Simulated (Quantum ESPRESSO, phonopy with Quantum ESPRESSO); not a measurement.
# Grüneisen parameters and expansion of ZrO2 (Fm-3m), part 8 of 9

Wanted: mode Grüneisen parameters of ZrO2 and a free-energy fit over volumes.

Quantum ESPRESSO 7.5; DFT PBE+D3(BJ), scalar-relativistic, plane waves, GBRV ultrasoft pseudopotentials.

So far. Step 24 (Lattice dynamics at this volume, V/V0 1.03): The time given is that of the 2 pw.x runs on displaced cells behind this step.

The database entry behind the starting cell differs from later determinations by our own check (about 0.5 % short), so it need not match the best structure at ambient conditions.

### Step 25. Self-consistent run, V/V0 0.97

A tight ground state at this cell gives the energy of this member; its pressure is the stress at this cutoff, which can carry an offset from the finite basis.

This step: DFT PBE+D3(BJ), scalar-relativistic, plane waves, GBRV ultrasoft pseudopotentials (Quantum ESPRESSO 7.5).

System of this step: ZrO2. It takes space group Fm-3m (No. 225, cubic). The conventional cell has a = 5.037 Å, b = 5.037 Å, c = 5.037 Å, α = 90.00°, β = 90.00°, γ = 90.00°. Zr has 8 O at 2.18 Å nearest. Nearest to O lie 4 Zr at 2.18 Å. Farther neighbours and most contacts between anions are not listed.

The input, scf.in:

```
&CONTROL
  calculation = 'scf'
  prefix      = 'x'
  outdir      = './tmp'
  pseudo_dir  = './pseudo'
  tprnfor     = .true.
  tstress     = .true.
/
&SYSTEM
  ibrav           = 0
  nat             = 3
  ntyp            = 2
  ecutwfc         = 45.0
  ecutrho         = 270.0
  occupations     = 'fixed'
  nbnd            = 14
  vdw_corr        = 'grimme-d3'
  dftd3_version   = 4
  dftd3_threebody = .false.
/
&ELECTRONS
  conv_thr         = 1.0d-12
  mixing_beta      = 0.7
  electron_maxstep = 100
/
ATOMIC_SPECIES
 Zr     91.2240  Zr.upf
 O      15.9990  O.upf
CELL_PARAMETERS angstrom
     0.000000000    2.518344246    2.518344246
     2.518344246    0.000000000    2.518344246
     2.518344246    2.518344246    0.000000000
ATOMIC_POSITIONS crystal
 Zr     0.000000000   0.000000000   0.000000000
 O      0.250000000   0.250000000   0.250000000
 O      0.750000000   0.750000000   0.750000000
K_POINTS automatic
 8 8 8 0 0 0
```

The run is started by

```console
> OMP_NUM_THREADS=1 mpirun -n 8 pw.x -nk 8 -in scf.in > scf.out
```

Log:

```text
[banner, memory and clock lines left out]
Program PWSCF v.7.5

     Message from routine setup:
     using ibrav=0 with symmetry is DISCOURAGED, use correct ibrav instead

     G-vector sticks info

     bravais-lattice index     =            0
     lattice parameter (alat)  =       6.7302  a.u.
     unit-cell volume          =     215.5618 (a.u.)^3
     number of atoms/cell      =            3
     number of atomic types    =            2
     number of electrons       =        24.00
[...]
atom    3 type  2   force =     0.00000000   -0.00000000    0.00000000

     Total force =     0.000000     Total SCF correction =     0.000000

     Computing stress (Cartesian axis) and pressure

     negative rho (up, down):  6.552E-02 0.000E+00
          total   stress  (Ry/bohr**3)                   (kbar)     P=       79.42
[...]
0.00000000   0.00053989  -0.00000000            0.00       79.42       -0.00
  -0.00000000  -0.00000000   0.00053989           -0.00       -0.00       79.42

     XML data file, charge density, pseudopotentials, collected wavefunctions
[key lines of the parts left out:]
!    total energy              =    -164.25893434 Ry
convergence has been achieved in  17 iterations
```

Wall time 3.2 s (8 MPI ranks of Arm Neoverse V2, shared host); 25 s of CPU time.

The run ends at a pressure of 7.94 GPa.

### Step 26. Ph0.970 field d3hess

The input, d3hess.in:

```
&INPUT
  prefix = 'x'
  outdir = './tmp'
  step   = 0.001
/
```

The run is started by

```console
> d3hess.x -in d3hess.in > d3hess.out
```

Log:

```text
[banner, memory and clock lines left out]
Program d3hess v.7.5

     ./tmp/x.save/

     IMPORTANT: XC functional enforced from input :
     Exchange-correlation= PBE
                           (   1   4   3   4   0   0   0)
     Any further DFT definition will be discarded
     Please, verify this is what you really want

     G-vector sticks info

     Check: negative core charge=   -0.000003

     negative rho (up, down):  6.552E-02 0.000E+00

     Differentiation step:           0.001000000000
     DFT-D3 version:    4
     DFT-D3 threebody: F
[...]
|H(unit cell)| =   1.2034981620635166E-007
     Displacement step:    3   3  -1

 |G(force)| =   1.3664108146801928E-002  supercell gradient
 |G(force)| =   5.6504171813220185E-008  supercell gradient for atoms in the unit cell
 |G(force)| =   5.6504171813220185E-008  unit cell gradient
     Displacement step:    3   3   1

 |G(force)| =   1.3663985024287683E-002  supercell gradient
 |G(force)| =   7.1197495497912947E-008  supercell gradient for atoms in the unit cell
 |G(force)| =   7.1197495497912947E-008  unit cell gradient
 |H(unit cell)| =   1.2034981620797619E-007

     Writing Hessian on file: ./tmp/x.hess

Note: The following floating-point exceptions are signalling: IEEE_UNDERFLOW_FLAG
```

It took 2.7 s on 1 thread.

### Step 27. Zone-centre response

In a polar crystal the Born charges and ε∞ give the long-range dipole term that a finite supercell misses. They are those of this k-mesh and were not tested on a denser one; where the gap is small they converge slowly, and the LO modes with them.

The input, ph.in:

```
phonons
&INPUTPH
  prefix = 'x'
  outdir = './tmp'
  fildyn = 'x.dyn'
  tr2_ph = 1.0d-18
  epsil  = .true.
/
0.000000000 0.000000000 0.000000000
```

scf.in is that of step 25.

The run is started by

```console
> OMP_NUM_THREADS=1 mpirun -n 8 ph.x -nk 8 -in ph.in > ph.out
```

Log:

```text
[banner, memory and clock lines left out]
Program PHONON v.7.5

     ./tmp/x.save/

     IMPORTANT: XC functional enforced from input :
     Exchange-correlation= PBE
                           (   1   4   3   4   0   0   0)
     Any further DFT definition will be discarded
     Please, verify this is what you really want

     G-vector sticks info

     Check: negative core charge=   -0.000003

     negative rho (up, down):  6.552E-02 0.000E+00
     Reading collected, re-writing distributed wavefunctions in ./tmp/

     Number and degeneracy of irreps per q-point
[...]
freq (    1) =      -0.038031 [THz] =      -1.268569 [cm-1]
     freq (    2) =      -0.038031 [THz] =      -1.268569 [cm-1]
     freq (    3) =      -0.038031 [THz] =      -1.268569 [cm-1]
[...]
freq (    8) =      17.675658 [THz] =     589.596502 [cm-1]
     freq (    9) =      17.675658 [THz] =     589.596502 [cm-1]
 **************************************************************************

     Mode symmetry, O_h (m-3m)  point group:

     freq (   1-   3) =         -1.3  [cm-1]   --> T_1u G_15  G_4- I
     freq (   4-   6) =        271.3  [cm-1]   --> T_1u G_15  G_4- I
     freq (   7-   9) =        589.6  [cm-1]   --> T_2g G_25' G_5+ R
```

Elapsed: 48 s, on 8 MPI ranks; 6.4 min of CPU time.

ε∞:

```
5.75 0.00 0.00
0.00 5.75 0.00
0.00 0.00 5.75
```

The Born charges sum to zero within 0.0037 e; the rest is removed before use. Acoustic frequencies in this log differ from zero by the error of the sum rule, which ph.x does not impose.

### Step 28. A displaced supercell

One atom (for the harmonic constants) or a pair of atoms (for the cubic ones) is moved by a few hundredths of an ångström; the forces on all atoms give a column of force constants. The threshold is tight because the forces are small.

System of this step: ZrO2. The structure is orthorhombic, space group Imm2 (No. 44). Conventional cell: a = 7.123 Å, b = 10.073 Å, c = 7.123 Å, α = 90.00°, β = 90.00°, γ = 90.00°. Nearest to Zr lie 8 O at 2.16 to 2.20 Å. Nearest to Zr lie 8 O at 2.18 Å. Nearest to O lie 4 Zr at 2.16 to 2.18 Å. Farther neighbours and most contacts between anions are not listed.

The input, disp-00001.in:

```
&CONTROL
  calculation = 'scf'
  prefix      = 'x'
  outdir      = './tmp'
  pseudo_dir  = './pseudo'
  tprnfor     = .true.
  disk_io     = 'none'
/
&SYSTEM
  ibrav           = 0
  nat             = 24
  ntyp            = 2
  ecutwfc         = 45.0
  ecutrho         = 270.0
  occupations     = 'fixed'
  nbnd            = 98
  vdw_corr        = 'grimme-d3'
  dftd3_version   = 4
  dftd3_threebody = .false.
/
&ELECTRONS
  conv_thr         = 1.0d-11
  mixing_beta      = 0.7
  electron_maxstep = 100
/
ATOMIC_SPECIES
 Zr     91.2240  Zr.upf
 O      15.9990  O.upf
CELL_PARAMETERS angstrom
     0.000000000    5.036688492    5.036688492
     5.036688492    0.000000000    5.036688492
     5.036688492    5.036688492    0.000000000
ATOMIC_POSITIONS crystal
 Zr     0.002807824   0.000000000   0.000000000
 Zr     0.500000000   0.000000000   0.000000000
 Zr     0.000000000   0.500000000   0.000000000
 Zr     0.500000000   0.500000000   0.000000000
 Zr     0.000000000   0.000000000   0.500000000
 Zr     0.500000000   0.000000000   0.500000000
 Zr     0.000000000   0.500000000   0.500000000
 Zr     0.500000000   0.500000000   0.500000000
 O      0.125000000   0.125000000   0.125000000
 O      0.625000000   0.125000000   0.125000000
 O      0.125000000   0.625000000   0.125000000
 O      0.625000000   0.625000000   0.125000000
 O      0.125000000   0.125000000   0.625000000
 O      0.625000000   0.125000000   0.625000000
 O      0.125000000   0.625000000   0.625000000
 O      0.625000000   0.625000000   0.625000000
 O      0.375000000   0.375000000   0.375000000
 O      0.875000000   0.375000000   0.375000000
 O      0.375000000   0.875000000   0.375000000
 O      0.875000000   0.875000000   0.375000000
 O      0.375000000   0.375000000   0.875000000
 O      0.875000000   0.375000000   0.875000000
 O      0.375000000   0.875000000   0.875000000
 O      0.875000000   0.875000000   0.875000000
K_POINTS automatic
 3 3 3 0 0 0
```

The run is started by

```console
> OMP_NUM_THREADS=1 mpirun -n 4 pw.x -nk 4 -in disp-00001.in > disp-00001.out
```

Log:

```text
[banner, memory and clock lines left out]
Program PWSCF v.7.5

     Message from routine setup:
     using ibrav=0 with symmetry is DISCOURAGED, use correct ibrav instead

     G-vector sticks info

     bravais-lattice index     =            0
     lattice parameter (alat)  =      13.4604  a.u.
     unit-cell volume          =    1724.4947 (a.u.)^3
     number of atoms/cell      =           24
     number of atomic types    =            2
     number of electrons       =       192.00
[...]
atom    1 type  1   force =     0.00000000   -0.00863619   -0.00863619
     atom    2 type  1   force =    -0.00000000    0.00509550    0.00509550
     atom    3 type  1   force =     0.00249999   -0.00254658    0.00259484
[...]
atom   23 type  2   force =     0.00013293    0.00066833    0.00066833
     atom   24 type  2   force =    -0.00030321    0.00047669    0.00047669

     Total force =     0.017047     Total SCF correction =     0.000002
     Message from routine punch:
     Nothing written, as per user request (disk_io='none')
[key lines of the parts left out:]
!    total energy              =   -1314.07123028 Ry
convergence has been achieved in  17 iterations
```

The job ended after 1.8 min (4 MPI ranks).

### Step 29. Lattice dynamics at this volume, V/V0 0.97

This step: DFT PBE+D3(BJ), scalar-relativistic, plane waves, GBRV ultrasoft pseudopotentials (phonopy with Quantum ESPRESSO 4.10.0 / 7.5).

Elapsed: 2.8 min, on 8 threads.

The lowest frequency on the path is -189 cm⁻¹, so the cell is unstable here and gives no valid free energy. The highest zone-centre mode (no LO–TO term) moved by +4.6 % for a volume change of -3.0 %.

The time given is that of the 2 pw.x runs on displaced cells behind this step.

### Step 30. Self-consistent run, V/V0 1.05

A tight ground state at this cell gives the energy of this member; its pressure is the stress at this cutoff, which can carry an offset from the finite basis.

This step: DFT PBE+D3(BJ), scalar-relativistic, plane waves, GBRV ultrasoft pseudopotentials (Quantum ESPRESSO 7.5).

System of this step: ZrO2. Symmetry: Fm-3m, No. 225, cubic system. Conventional cell: a = 5.172 Å, b = 5.172 Å, c = 5.172 Å, α = 90.00°, β = 90.00°, γ = 90.00°. Zr has 8 O at 2.24 Å nearest. Nearest to O lie 4 Zr at 2.24 Å. Farther neighbours and most contacts between anions are not listed.

Edit scf.in of step 27 so:

```diff
@@ -29,5 +29,5 @@
 CELL_PARAMETERS angstrom
-     0.000000000    2.518344246    2.518344246
-     2.518344246    0.000000000    2.518344246
-     2.518344246    2.518344246    0.000000000
+     0.000000000    2.585756455    2.585756455
+     2.585756455    0.000000000    2.585756455
+     2.585756455    2.585756455    0.000000000
 ATOMIC_POSITIONS crystal
```

The run is started by

```console
> OMP_NUM_THREADS=1 mpirun -n 8 pw.x -nk 8 -in scf.in > scf.out
```

Log:

```text
[banner, memory and clock lines left out]
Program PWSCF v.7.5

     Message from routine setup:
     using ibrav=0 with symmetry is DISCOURAGED, use correct ibrav instead

     G-vector sticks info

     bravais-lattice index     =            0
     lattice parameter (alat)  =       6.9104  a.u.
     unit-cell volume          =     233.3401 (a.u.)^3
     number of atoms/cell      =            3
     number of atomic types    =            2
     number of electrons       =        24.00
[...]
atom    3 type  2   force =    -0.00000000    0.00000000   -0.00000000

     Total force =     0.000000     Total SCF correction =     0.000000

     Computing stress (Cartesian axis) and pressure

     negative rho (up, down):  6.610E-02 0.000E+00
          total   stress  (Ry/bohr**3)                   (kbar)     P=     -107.86
[...]
-0.00000000  -0.00073319  -0.00000000           -0.00     -107.86       -0.00
  -0.00000000  -0.00000000  -0.00073319           -0.00       -0.00     -107.86

     XML data file, charge density, pseudopotentials, collected wavefunctions
[key lines of the parts left out:]
!    total energy              =    -164.25657850 Ry
convergence has been achieved in  19 iterations
```

The job ended after 3.6 s (8 MPI ranks).

The run ends at a pressure of -10.79 GPa.

### Step 31. Ph1.050 field d3hess

d3hess.in is that of step 26.

The run is started by

```console
> d3hess.x -in d3hess.in > d3hess.out
```

Log:

```text
[banner, memory and clock lines left out]
Program d3hess v.7.5

     ./tmp/x.save/

     IMPORTANT: XC functional enforced from input :
     Exchange-correlation= PBE
                           (   1   4   3   4   0   0   0)
     Any further DFT definition will be discarded
     Please, verify this is what you really want

     G-vector sticks info

     Check: negative core charge=   -0.000003

     negative rho (up, down):  6.610E-02 0.000E+00

     Differentiation step:           0.001000000000
     DFT-D3 version:    4
     DFT-D3 threebody: F
[...]
|H(unit cell)| =   1.4699051383508378E-007
     Displacement step:    3   3  -1

 |G(force)| =   1.2474352160880409E-002  supercell gradient
 |G(force)| =   7.0384952714870492E-008  supercell gradient for atoms in the unit cell
 |G(force)| =   7.0384952714870492E-008  unit cell gradient
     Displacement step:    3   3   1

 |G(force)| =   1.2474203913187118E-002  supercell gradient
 |G(force)| =   8.2837347540503626E-008  supercell gradient for atoms in the unit cell
 |G(force)| =   8.2837347540503626E-008  unit cell gradient
 |H(unit cell)| =   1.4699051383321734E-007

     Writing Hessian on file: ./tmp/x.hess

Note: The following floating-point exceptions are signalling: IEEE_UNDERFLOW_FLAG
```

Wall time 2.5 s (1 thread).

### Step 32. The ladder

### Step 33. Born charges and dielectric tensor

In a polar crystal the Born charges and ε∞ give the long-range dipole term that a finite supercell misses. They are those of this k-mesh and were not tested on a denser one; where the gap is small they converge slowly, and the LO modes with them.

ph.in is that of step 27.

scf.in is that of step 30.

The run is started by

```console
> OMP_NUM_THREADS=1 mpirun -n 8 ph.x -nk 8 -in ph.in > ph.out
```

Log:

```text
[banner, memory and clock lines left out]
Program PHONON v.7.5

     ./tmp/x.save/

     IMPORTANT: XC functional enforced from input :
     Exchange-correlation= PBE
                           (   1   4   3   4   0   0   0)
     Any further DFT definition will be discarded
     Please, verify this is what you really want

     G-vector sticks info

     Check: negative core charge=   -0.000003

     negative rho (up, down):  6.610E-02 0.000E+00
     Reading collected, re-writing distributed wavefunctions in ./tmp/

     Number and degeneracy of irreps per q-point
[...]
freq (    1) =       0.074897 [THz] =       2.498297 [cm-1]
     freq (    2) =       0.074897 [THz] =       2.498297 [cm-1]
     freq (    3) =       0.074897 [THz] =       2.498297 [cm-1]
[...]
freq (    8) =      15.695750 [THz] =     523.553851 [cm-1]
     freq (    9) =      15.695750 [THz] =     523.553851 [cm-1]
 **************************************************************************

     Mode symmetry, O_h (m-3m)  point group:

     freq (   1-   3) =          2.5  [cm-1]   --> T_1u G_15  G_4- I
     freq (   4-   6) =        178.9  [cm-1]   --> T_1u G_15  G_4- I
     freq (   7-   9) =        523.6  [cm-1]   --> T_2g G_25' G_5+ R
```

Wall time 53 s (8 MPI ranks); 7.1 min of CPU time.

ε∞:

```
5.86 0.00 0.00
0.00 5.86 0.00
0.00 0.00 5.86
```

The Born charges sum to zero within 0.0037 e; the rest is removed before use. Acoustic frequencies in this log differ from zero by the error of the sum rule, which ph.x does not impose.

(Part 8 of 9 ends here.)

[Logs are printed without paths, hosts, clocks, repeated set-up lines and the standing remarks that a program may print on its own settings, such as how far it seeks lower states.]

[Hosts, paths, dates, database ids (printed as entryN), source tags and the programs' standing remarks are cut or masked in the printed files.]

[A step with changed settings may run another functional than the one named; its input shows which.]

[Of the runs on displaced cells, only some may be shown.]
